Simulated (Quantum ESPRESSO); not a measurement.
# Magnetic state of GdRh2 from several starts

Does GdRh2 prefer parallel or opposed moments, or none?

Program: Quantum ESPRESSO 7.5. Level of theory: PBE with U = 6 eV on Gd f (atomic projectors); plane waves with SSSP 1.3 efficiency PBE potentials, no spin-orbit coupling. Results are calculated unless marked as measured.

This is a report of a sequence of runs, with most program output left out.

## (1) Starting point

It takes space group Fd-3m (No. 227, cubic). Conventional cell: a = 7.531 Å, b = 7.531 Å, c = 7.531 Å, α = 90.00°, β = 90.00°, γ = 90.00°. Gd has 12 Rh at 3.12 Å and 4 Gd at 3.26 Å nearest. Nearest to Rh lie 6 Rh at 2.66 Å and 6 Gd at 3.12 Å. Farther neighbours are not listed.

The cell comes from Materials Project 2023-11-01, a database of computed structures, and need not be the stable phase.

## (2) Start 1: ferro ++

The signs are those of the starting moments on the seeded atoms, the atoms that are given a moment.

Contents of pw.in:

```
&CONTROL
  calculation = 'scf'
  prefix = 'pwscf'
  outdir = './tmp'
  pseudo_dir = './pseudo'
  disk_io = 'nowf'
/
&SYSTEM
  ibrav = 0
  celldm(1) = 8
  nat = 6
  ntyp = 2
  ecutwfc = 60
  ecutrho = 400
  nbnd = 72
  occupations = 'smearing'
  smearing = 'fd'
  degauss = 0.00367493
  nspin = 2
  starting_magnetization(1) = 0.3889
  starting_magnetization(2) = 0
/
&ELECTRONS
  conv_thr = 1.2d-08
  electron_maxstep = 150
  mixing_beta = 0.3
/
ATOMIC_SPECIES
Gd    157.2500 Gd.paw.z_18.atompaw.wentzcovitch.v1.2.upf
Rh    102.9055 Rh_ONCV_PBE-1.0.oncvpsp.upf
CELL_PARAMETERS alat
   0.0000000000000    0.8895104525038    0.8895104525038
   0.8895104525038    0.0000000000000    0.8895104525038
   0.8895104525038    0.8895104525038    0.0000000000000
ATOMIC_POSITIONS crystal
Gd      0.7500000000    0.7500000000    0.7500000000
Gd      0.5000000000    0.5000000000    0.5000000000
Rh      0.1250000000    0.1250000000    0.6250000000
Rh      0.1250000000    0.6250000000    0.1250000000
Rh      0.1250000000    0.1250000000    0.1250000000
Rh      0.6250000000    0.1250000000    0.1250000000
K_POINTS automatic
8 8 8 0 0 0
HUBBARD {atomic}
U Gd-4f 6.0000
```

Launch:

```
$ OMP_NUM_THREADS=1 mpirun -n 4 pw.x -nk 4 -in pw.in > pw.out
```

Wall time 4.1 min (4 MPI ranks of Arm Neoverse V2, shared host); peak memory 1.8 GiB.

Spin moment in the atom's sphere by atom:

```tsv
atom	spin moment in the atom's sphere (μB)
Gd1	7.12
Gd2	7.12
Rh3	-0.13
Rh4	-0.13
Rh5	-0.13
Rh6	-0.13
```

Numbers from this step:

```yaml
smearing_term_ts: 0.02472 eV
magnetization: 14.04 μB
absolute_magnetization: 15.08 μB
final_state: ferromagnetic
```

## (3) Run 2, typed as antiferro +−

Changes to pw.in since step 2:

```diff
@@ -11,6 +11,6 @@
   nat = 6
-  ntyp = 2
+  ntyp = 3
   ecutwfc = 60
   ecutrho = 400
-  nbnd = 72
+  nbnd = 65
   occupations = 'smearing'
@@ -20,3 +20,4 @@
   starting_magnetization(1) = 0.3889
-  starting_magnetization(2) = 0
+  starting_magnetization(2) = -0.3889
+  starting_magnetization(3) = 0
 /
@@ -28,3 +29,4 @@
 ATOMIC_SPECIES
-Gd    157.2500 Gd.paw.z_18.atompaw.wentzcovitch.v1.2.upf
+Gd1   157.2500 Gd.paw.z_18.atompaw.wentzcovitch.v1.2.upf
+Gd2   157.2500 Gd.paw.z_18.atompaw.wentzcovitch.v1.2.upf
 Rh    102.9055 Rh_ONCV_PBE-1.0.oncvpsp.upf
@@ -35,4 +37,4 @@
 ATOMIC_POSITIONS crystal
-Gd      0.7500000000    0.7500000000    0.7500000000
-Gd      0.5000000000    0.5000000000    0.5000000000
+Gd1     0.7500000000    0.7500000000    0.7500000000
+Gd2     0.5000000000    0.5000000000    0.5000000000
 Rh      0.1250000000    0.1250000000    0.6250000000
@@ -44,2 +46,3 @@
 HUBBARD {atomic}
-U Gd-4f 6.0000
+U Gd1-4f 6.0000
+U Gd2-4f 6.0000
```

Elapsed: 3.6 min, on 4 MPI ranks; peak memory 1.8 GiB; 14 min of CPU time.

Spin moment in the atom's sphere by atom:

```tsv
atom	spin moment in the atom's sphere (μB)
Gd1	7.08
Gd2	-7.08
Rh3	0.00
Rh4	0.00
Rh5	0.00
Rh6	0.00
```

Numbers from this step:

```yaml
smearing_term_ts: 0.02240 eV
magnetization: 0 μB
absolute_magnetization: 14.41 μB
final_state: antiferromagnetic
```

## (4) Run 3 (no spin polarisation)

Contents of pw.in:

```
&CONTROL
  calculation = 'scf'
  prefix = 'pwscf'
  outdir = './tmp'
  pseudo_dir = './pseudo'
  disk_io = 'nowf'
/
&SYSTEM
  ibrav = 0
  celldm(1) = 8
  nat = 6
  ntyp = 2
  ecutwfc = 60
  ecutrho = 400
  nbnd = 65
  occupations = 'smearing'
  smearing = 'fd'
  degauss = 0.00367493
/
&ELECTRONS
  conv_thr = 1.2d-08
  electron_maxstep = 150
  mixing_beta = 0.3
/
ATOMIC_SPECIES
Gd    157.2500 Gd.paw.z_18.atompaw.wentzcovitch.v1.2.upf
Rh    102.9055 Rh_ONCV_PBE-1.0.oncvpsp.upf
CELL_PARAMETERS alat
   0.0000000000000    0.8895104525038    0.8895104525038
   0.8895104525038    0.0000000000000    0.8895104525038
   0.8895104525038    0.8895104525038    0.0000000000000
ATOMIC_POSITIONS crystal
Gd      0.7500000000    0.7500000000    0.7500000000
Gd      0.5000000000    0.5000000000    0.5000000000
Rh      0.1250000000    0.1250000000    0.6250000000
Rh      0.1250000000    0.6250000000    0.1250000000
Rh      0.1250000000    0.1250000000    0.1250000000
Rh      0.6250000000    0.1250000000    0.1250000000
K_POINTS automatic
8 8 8 0 0 0
HUBBARD {atomic}
U Gd-4f 6.0000
```

It took 2.5 min on 4 MPI ranks; peak memory 1.2 GiB; 9.9 min of CPU time.

This step gave:

| Property | Result |
| --- | --- |
| smearing term TS | 0.5372 eV |
| final state | non-magnetic (no spin polarisation) |

## (5) Energies of the orders

An order is kept where moments of 0.15 μB or more survive with the typed signs; meshes match where a doubled cell samples the same k points as the first cell.

Orders:

```tsv
start	final state	typed order kept	energy over the lowest (meV a seeded atom)	largest site moment (μB)	net moment (μB a cell of the first run)	mesh matched	CPU time (s)
ferro ++	ferromagnetic	yes	0	7.121	14.04	yes	973.9
antiferro +-	antiferromagnetic	yes	13.07	7.082	0	yes	868.4
no spin polarisation	non-magnetic	-	16553	0	0	yes	591.1
```

## (6) Occupations of the corrected shells in the lowest state

Occupations of the Hubbard shells:

```tsv
block	type	shell	spin	electrons	occupation numbers
1	Gd	4f	up	7.001	1.000 1.000 1.000 1.000 1.000 1.000 1.000
1	Gd	4f	down	0.0377	0.003 0.006 0.006 0.006 0.006 0.006 0.006
2	Gd	4f	up	7.001	1.000 1.000 1.000 1.000 1.000 1.000 1.000
2	Gd	4f	down	0.0377	0.003 0.006 0.006 0.006 0.006 0.006 0.006
```

## (7) What came out

| Item | Value |
| --- | --- |
| lowest state found | ferromagnetic (from ferro ++) |
| largest site moment | 7.12 μB |
| next state with moments | antiferromagnetic, 13.1 meV a seeded atom higher |
| state without moments (under the same U) | 16553 meV a seeded atom higher |

**Reading.** Under a U the spinless run pays the Hubbard penalty of a partly filled shell, so its energy overstates what forming the moments gains. This is the lowest of 3 collinear or spinless starts, no proof of the ground state. The 4f shell is half filled, so the spin-only picture is fair. In another run degenerate orbitals of a corrected shell are partly filled, so under the U its energy may be too high.

[Logs and program files are shortened in this print: banners, set-up blocks, solver, clock and traceback lines can be left out without a mark of their own.]

[Logs are printed without paths, hosts, clocks, repeated set-up lines and the standing remarks that a program may print on its own settings, such as how far it seeks lower states.]

[Hosts, paths, dates, database ids (printed as entryN), source tags and the programs' standing remarks are cut or masked in the printed files.]

[Where a cell is said to come from a database of computed structures, the database is the Materials Project.]
